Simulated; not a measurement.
## LaMn7O12: parallel and opposed starts

Aim: find out whether LaMn7O12 carries moments, and which collinear order costs least.

Program: an electronic-structure code. Level of theory: PBEsol with U = 4 eV on Mn d; plane-wave spin-polarised DFT, collinear, default PAW files, self-consistent single point. Results are calculated unless marked as measured.

## (1) The structure

Symmetry: C2/m, No. 12, monoclinic system. Conventional cell: a = 10.709 Å, b = 7.570 Å, c = 7.610 Å, α = 90.00°, β = 134.71°, γ = 90.00°. La has 12 O at 2.66 to 2.74 Å nearest. Nearest to Mn lie 4 O at 1.97 Å. Mn has 4 O at 1.97 to 1.98 Å nearest. Mn has 6 O at 1.97 to 2.08 Å nearest. Nearest to Mn lie 6 O at 1.99 to 2.10 Å. Farther neighbours and most contacts between anions are not listed.

## (2) Start 1: ferro +++++++

The first start has every moment pointing the same way.

The input, input.yaml:

```yaml
crystal:
  lattice:
    - [5.354373, -3.784883, 0.0]
    - [5.354373, 3.784883, 0.0]
    - [-5.353958, 0.0, 5.408603]
  atoms:
    - { symbol: La, position: [0.0, 0.0, 0.0] }
    - { symbol: Mn, position: [0.5, 0.5, 0.0], spin: 4.5 }
    - { symbol: Mn, position: [0.5, 0.5, 0.5], spin: 4.5 }
    - { symbol: Mn, position: [0.0, 0.0, 0.5], spin: 4.5 }
    - { symbol: Mn, position: [0.0, 0.5, 0.0], spin: 4.5 }
    - { symbol: Mn, position: [0.5, 0.0, 0.0], spin: 4.5 }
    - { symbol: Mn, position: [0.0, 0.5, 0.5], spin: 4.5 }
    - { symbol: Mn, position: [0.5, 0.0, 0.5], spin: 4.5 }
    - { symbol: O, position: [0.828544, 0.828544, 0.134242] }
    - { symbol: O, position: [0.171456, 0.171456, 0.865758] }
    - { symbol: O, position: [0.821297, 0.821297, 0.51044] }
    - { symbol: O, position: [0.178703, 0.178703, 0.48956] }
    - { symbol: O, position: [0.300188, 0.682657, 0.166834] }
    - { symbol: O, position: [0.317343, 0.699812, 0.833166] }
    - { symbol: O, position: [0.699812, 0.317343, 0.833166] }
    - { symbol: O, position: [0.682657, 0.300188, 0.166834] }
    - { symbol: O, position: [0.866138, 0.515155, 0.685475] }
    - { symbol: O, position: [0.484845, 0.133862, 0.314525] }
    - { symbol: O, position: [0.133862, 0.484845, 0.314525] }
    - { symbol: O, position: [0.515155, 0.866138, 0.685475] }
magnetization:
  spin_polarized: true
kpoints:
  mp_grid: { grid: [4, 4, 4] }
hamiltonian:
  xc: pbesol
  hubbard:
    sites: [{ species: Mn, l: d, u_eff: 4.0 }]
    projectors: ortho-atomic
scf:
  occupations: { method: fermi_dirac, width: 0.05 }
checkpoint:
  write: ground.run
  compress: false
  write_wavefunctions: false
  write_every: 100000
```

Run with:

```
$ dft run input.yaml --threads 16 --pin off --max-ram 30720MiB --backend cpu --events-out ev --progress --plain --runs-dir out
```

Numbers of over 12 decimals in the logs are rounded to 6 here.

Output:

```text
Engine: dft, aarch64-unknown-linux-gnu
Pseudopotentials: kind: paw
Pseudopotential: La, paw, valence charge 11, recommended cutoff 420 eV (normal), La.paw
Pseudopotential: Mn, paw, valence charge 15, recommended cutoff 420 eV (normal), Mn.paw
Pseudopotential: O, paw, valence charge 6, recommended cutoff 420 eV (normal), O.paw
Functional definition: PBEsol
  exchange = pbesol_x
  correlation = pbesol_c
Crystal: 20 atoms, lattice volume = 219.218 Å³
Basis set: ecut = 420 eV, 4251 PW (Γ)
Bands: 132, of which v1, the nominal top of the filled ones, is band 94 counted from 1 (93 counted from 0)
Symmetry: 4 space group operations
Space group: C2/m (ITA 12), of the structure as read, at distance tolerance 6.0e-5 Å
Magnetic group: BNS 12.58 (UNI 65), of the structure as read, at distance tolerance 6.0e-5 Å
k-points: 24 of 64
Non-local potential: La, projectors of the file, l = 0: 3, l = 1: 2, l = 2: 2, l = 3: 3
Non-local potential: Mn, projectors of the file, l = 0: 3, l = 1: 2, l = 2: 3, l = 3: 1
Non-local potential: O, projectors of the file, l = 0: 2, l = 1: 2, l = 2: 1
PAW form: soft (Blöchl's): semilocal exchange-correlation on the pseudo side does not see the compensation charge
PAW frozen core: La, regenerated for the run's functional, and the local potential with it (the file was generated under x = pbe(κ = 0.804, μ = 0.219515), c = pbe(β = 0.066725))
PAW frozen core: Mn, regenerated for the run's functional, and the local potential with it (the file was generated under x = pbe(κ = 0.804, μ = 0.219515), c = pbe(β = 0.066725))
PAW frozen core: O, regenerated for the run's functional, and the local potential with it (the file was generated under x = pbe(κ = 0.804, μ = 0.219515), c = pbe(β = 0.066725))
PAW one-centre angular grid: La, 590 points (default); XC on 64 Gauss nodes
PAW one-centre angular grid: Mn, 590 points (default); XC on 64 Gauss nodes
PAW one-centre angular grid: O, 110 points (default); XC on 64 Gauss nodes
Initial density: superposition of atomic densities (chi_scale 0.1, normalization cell, long waves kept (reshape's long-wave potential 0.01 eV rms))
Starting moments: Σ|m| = 31.5 μB on 7 of 20 sites
Initial wavefunctions: pseudopotential atomic-orbital guess
Functional: x = pbesol(κ = 0.804, μ = 0.123457), c = pbesol(β = 0.046)
SCF iter   1: F=—  HF=-39973.876104 eV  |F-HF|=—  |Δ(HF+E_count)|=         —  Δρ=9.83e-2 (↑9.83e-2 ↓5.96e-2)  dr2=4.57e1  dr2_m=1.61e0  M=28.001 μB ∫|m|=31.406 μB  β_m=1.00  ethr=3.10e-3  ⟨swp⟩=5.0  Hψ=19628  notcnv=0  defer=130
preconditioner: auto → Kerker (q_TF=auto, 2.659 Å⁻¹)  [metal: Δε(μ)=0.008 eV  Ē_g=10.324 eV  σ=0.050 eV  W_gap=0.04  n_scr=78 (ndim 8)  ℏωp=28.6 eV  f_vac=0.000  D(μ)=5.77/eV (n_scr^D=42)]
spin=Collinear: Kerker preconditioning applied to the charge; magnetization (m = ρ↑ − ρ↓) channel mixes plain (no charge-response kernel on spin).
SCF iter   2: F=—  HF=-39967.112604 eV  |F-HF|=—  |Δ(HF+E_count)|=    6.76e0  Δρ=3.15e-2 (↑3.15e-2 ↓1.78e-2)  dr2=5.19e0  dr2_m=2.23e-1  M=28.000 μB ∫|m|=31.736 μB  β_m=1.00  ethr=3.10e-3  ⟨swp⟩=3.0  Hψ=13470  notcnv=0  defer=734
SCF iter   3: F=—  HF=-39967.082091 eV  |F-HF|=—  |Δ(HF+E_count)|=   3.05e-2  Δρ=1.60e-2 (↑1.60e-2 ↓1.27e-2)  dr2=2.09e0  dr2_m=2.98e-2  M=28.000 μB ∫|m|=31.630 μB  β_m=1.00  ethr=2.76e-3  ⟨swp⟩=2.5  Hψ=8480  notcnv=0  defer=734
SCF iter   4: F=—  HF=-39967.214286 eV  |F-HF|=—  |Δ(HF+E_count)|=   1.32e-1  Δρ=6.95e-3 (↑6.95e-3 ↓4.29e-3)  dr2=3.93e-1  dr2_m=1.31e-2  M=28.000 μB ∫|m|=31.501 μB  β_m=0.30  ethr=1.11e-3  ⟨swp⟩=2.9  Hψ=10160  notcnv=0  defer=734
SCF iter   5: F=—  HF=-39967.353546 eV  |F-HF|=—  |Δ(HF+E_count)|=   1.39e-1  Δρ=5.45e-3 (↑5.45e-3 ↓3.26e-3)  dr2=1.79e-1  dr2_m=1.29e-2  M=28.000 μB ∫|m|=31.391 μB  β_m=0.30  ethr=2.09e-4  ⟨swp⟩=2.8  Hψ=7583  notcnv=0  defer=734
SCF iter   6: F=—  HF=-39967.410484 eV  |F-HF|=—  |Δ(HF+E_count)|=   5.69e-2  Δρ=3.02e-3 (↑2.06e-3 ↓3.02e-3)  dr2=2.46e-2  dr2_m=6.03e-3  M=28.000 μB ∫|m|=31.328 μB  β_m=0.30  ethr=9.53e-5  ⟨swp⟩=3.1  Hψ=10115  notcnv=0  defer=740
SCF iter   7: F=—  HF=-39967.473745 eV  |F-HF|=—  |Δ(HF+E_count)|=   6.33e-2  Δρ=2.58e-3 (↑2.23e-3 ↓2.58e-3)  dr2=1.24e-2  dr2_m=7.75e-3  M=28.000 μB ∫|m|=31.248 μB  β_m=0.30  ethr=1.31e-5  ⟨swp⟩=2.3  Hψ=8840  notcnv=0  defer=743
SCF iter   8: F=—  HF=-39967.515877 eV  |F-HF|=—  |Δ(HF+E_count)|=   4.21e-2  Δρ=2.14e-3 (↑1.70e-3 ↓2.14e-3)  dr2=1.95e-3  dr2_m=6.95e-3  M=28.000 μB ∫|m|=31.186 μB  β_m=0.30  ethr=6.60e-6  ⟨swp⟩=2.5  Hψ=11290  notcnv=0  defer=745
SCF iter   9: F=—  HF=-39967.535617 eV  |F-HF|=—  |Δ(HF+E_count)|=   1.97e-2  Δρ=2.23e-3 (↑2.23e-3 ↓1.56e-3)  dr2=8.97e-4  dr2_m=7.08e-3  M=28.000 μB ∫|m|=31.127 μB  β_m=0.30  ethr=1.04e-6  ⟨swp⟩=2.2  Hψ=8389  notcnv=0  defer=745
SCF iter  10: F=—  HF=-39967.548858 eV  |F-HF|=—  |Δ(HF+E_count)|=   1.32e-2  Δρ=1.80e-3 (↑1.80e-3 ↓1.47e-3)  dr2=2.15e-4  dr2_m=5.33e-3  M=28.000 μB ∫|m|=31.085 μB  β_m=0.30  ethr=4.77e-7  ⟨swp⟩=2.5  Hψ=10892  notcnv=0  defer=745
[...]
SCF iter  12: F=—  HF=-39967.562660 eV  |F-HF|=—  |Δ(HF+E_count)|=   5.32e-3  Δρ=1.46e-3 (↑1.46e-3 ↓1.17e-3)  dr2=1.86e-4  dr2_m=3.47e-3  M=28.000 μB ∫|m|=31.013 μB  β_m=0.30  ethr=8.91e-8  ⟨swp⟩=2.0  Hψ=8859  notcnv=0  defer=745
Mixer restart at iter 12: flushing history
spin-set hold released at iteration 12 (site moments contracting): the magnetisation degrees of freedom join the quasi-Newton model from the next iteration; the mixer history was flushed
SCF iter  13: F=—  HF=-39967.566296 eV  |F-HF|=—  |Δ(HF+E_count)|=   3.64e-3  Δρ=1.39e-3 (↑1.39e-3 ↓9.83e-4)  dr2=3.04e-4  dr2_m=2.79e-3  M=28.000 μB ∫|m|=30.985 μB  β_m=0.39  ethr=8.91e-8  ⟨swp⟩=2.0  Hψ=8789  notcnv=0  defer=745
SCF iter  14: F=—  HF=-39967.572863 eV  |F-HF|=—  |Δ(HF+E_count)|=   6.57e-3  Δρ=5.54e-4 (↑5.36e-4 ↓5.54e-4)  dr2=1.28e-4  dr2_m=5.09e-4  M=28.000 μB ∫|m|=30.895 μB  β_m=0.58  ethr=8.91e-8  ⟨swp⟩=2.7  Hψ=12796  notcnv=0  defer=745
SCF iter  15: F=—  HF=-39967.573823 eV  |F-HF|=—  |Δ(HF+E_count)|=   9.60e-4  Δρ=2.49e-4 (↑2.49e-4 ↓7.91e-5)  dr2=5.29e-5  dr2_m=4.22e-5  M=28.000 μB ∫|m|=30.838 μB  β_m=0.68  ethr=6.81e-8  ⟨swp⟩=2.6  Hψ=11163  notcnv=0  defer=729
SCF iter  16: F=—  HF=-39967.573855 eV  |F-HF|=—  |Δ(HF+E_count)|=   3.24e-5  Δρ=5.96e-5 (↑5.96e-5 ↓4.56e-5)  dr2=1.14e-5  dr2_m=2.55e-6  M=28.000 μB ∫|m|=30.834 μB  β_m=0.79  ethr=2.81e-8  ⟨swp⟩=2.1  Hψ=10565  notcnv=0  defer=729
SCF iter  17: F=—  HF=-39967.573857 eV  |F-HF|=—  |Δ(HF+E_count)|=   1.52e-6  Δρ=5.19e-5 (↑5.19e-5 ↓1.32e-5)  dr2=6.77e-6  dr2_m=1.13e-6  M=28.000 μB ∫|m|=30.833 μB  β_m=0.68  ethr=6.06e-9  ⟨swp⟩=2.0  Hψ=9320  notcnv=0  defer=729
SCF iter  18: F=—  HF=-39967.573856 eV  |F-HF|=—  |Δ(HF+E_count)|=   6.85e-7  Δρ=1.71e-5 (↑1.71e-5 ↓6.63e-6)  dr2=7.39e-7  dr2_m=1.86e-7  M=28.000 μB ∫|m|=30.833 μB  β_m=0.73  ethr=3.60e-9  ⟨swp⟩=2.0  Hψ=9180  notcnv=0  defer=729
SCF iter  19: F=—  HF=-39967.573856 eV  |F-HF|=—  |Δ(HF+E_count)|=   1.38e-7  Δρ=6.83e-6 (↑6.83e-6 ↓4.55e-6)  dr2=1.69e-7  dr2_m=1.31e-8  M=28.000 μB ∫|m|=30.832 μB  β_m=0.71  ethr=3.93e-10  ⟨swp⟩=2.0  Hψ=9445  notcnv=0  defer=729
SCF iter  20: F=-39967.573856 eV  HF=-39967.573856 eV  |F-HF|=1.33e-8  |Δ(HF+E_count)|=   1.37e-9  Δρ=3.00e-6 (↑3.00e-6 ↓2.15e-6)  dr2=3.05e-8  dr2_m=6.14e-9  M=28.000 μB ∫|m|=30.832 μB  ethr=5.32e-11  ⟨swp⟩=3.0  Hψ=12919  notcnv=0
SCF 1 converged in 20 iterations: F = -39967.573856 eV  dr2 = 3.05e-8
  greatest PAW one-centre occupation: 1.002 electrons in one spin orbital (limit 2), on the Mn atom at site 7 (counted from 0), in its partial waves of l = 1
SCF converged after 20 iterations
Magnetization: 28.0000 μB (108.0000 up, 80.0000 down)
Absolute magnetization: 30.8858 μB (∫|ρ↑−ρ↓|, with the PAW one-centre terms)
Spin contamination: 0.9870 ħ² per cell (⟨S²⟩ above its minimum at these occupations)
Per-site moments (μB) at R_I (Å): [(0.025433, 1.095589), (3.556884, 0.812545), (3.550986, 0.811539), (3.573837, 0.812786), (3.480728, 0.812042), (3.480728, 0.812042), (3.568731, 0.822611), (3.568731, 0.822611), (-0.100709, 0.817579), (-0.100709, 0.817579), (-0.098097, 0.812786), (-0.098097, 0.812786), (-0.090387, 0.812042), (-0.090387, 0.812042), (-0.090387, 0.812042), (-0.090387, 0.812042), (-0.097054, 0.811539), (-0.097054, 0.811539), (-0.097054, 0.811539), (-0.097054, 0.811539)]
Free energy (F): -39967.573856 eV
Harris-Foulkes:  -39967.573856 eV  (|F-HF|=1.33e-8)
Internal energy: -39967.548431 eV  (E = F + TS)
E sigma→0 (E₀):  -39967.561143 eV
Entropy (-TS):   -0.025425 eV (-1.271 meV/atom)
Fermi energy:    11.279830 eV
--- Per-component energies (eV) ---
  E_band       = -2014.539561
  E_kinetic    = 4352.083067
  E_local      = -18705.152018  (includes V_loc(G=0)·N_el)
  E_nonlocal   = 2408.658421
  E_hartree    = 7407.189131
  E_xc         = -1784.981089
  E_vxc        = -2261.405412  (∫ρ·V_xc dr)
  E_hubbard    = 10.611321  (on-site DFT+U / exact-exchange correction)
  E_vhub       = -50.603999  (the Hubbard potential's part of the band-sum identity)
  E_paw        = -16053.052936  (= ΣΔE_a)
  E_vpaw       = -2572.538761  (= ΣTr[D̂ρ^β])
  E_aug_tail   = 0.029096  (compensation charges beyond the density's cutoff)
  E_ewald      = -17604.713939
  E_core_change = 1.780516  (= ΣΔE_core)
  E_smearing   = -0.025425  (= −TS)
  E_closure    = -0.000000  (closes the sum)
  Σ components = -39967.573856   (vs F -39967.573856, Δ=0.00e0)
Occupation matrices written to <dir>
```

It took 24 s on 16 threads of Arm Neoverse V1, shared host; peak memory 3.5 GiB; 4.8 min of CPU time.

Site moment by atom:

| atom | site moment (μB) |
| --- | --- |
| La1 | 0.03 |
| Mn2 | 3.56 |
| Mn3 | 3.55 |
| Mn4 | 3.57 |
| Mn5 | 3.48 |
| Mn6 | 3.48 |
| Mn7 | 3.57 |
| Mn8 | 3.57 |
| O9 | -0.10 |
| O10 | -0.10 |
| O11 | -0.10 |
| O12 | -0.10 |
| O13 | -0.09 |
| O14 | -0.09 |
| O15 | -0.09 |
| O16 | -0.09 |
| O17 | -0.10 |
| O18 | -0.10 |
| O19 | -0.10 |
| O20 | -0.10 |

The run ends ferromagnetic, with moments up to 3.57 μB.

(Part 1 of 2 ends here.)

[Logs and program files are shortened in this print: banners, set-up blocks, solver, clock and traceback lines can be left out without a mark of their own.]

[Logs are printed without paths, hosts, clocks, repeated set-up lines and the standing remarks that a program may print on its own settings, such as how far it seeks lower states.]

[Hosts, paths, dates, database ids (printed as entryN), source tags and the programs' standing remarks are cut or masked in the printed files.]

[Where a cell is said to come from a database of computed structures, the database is the Materials Project.]
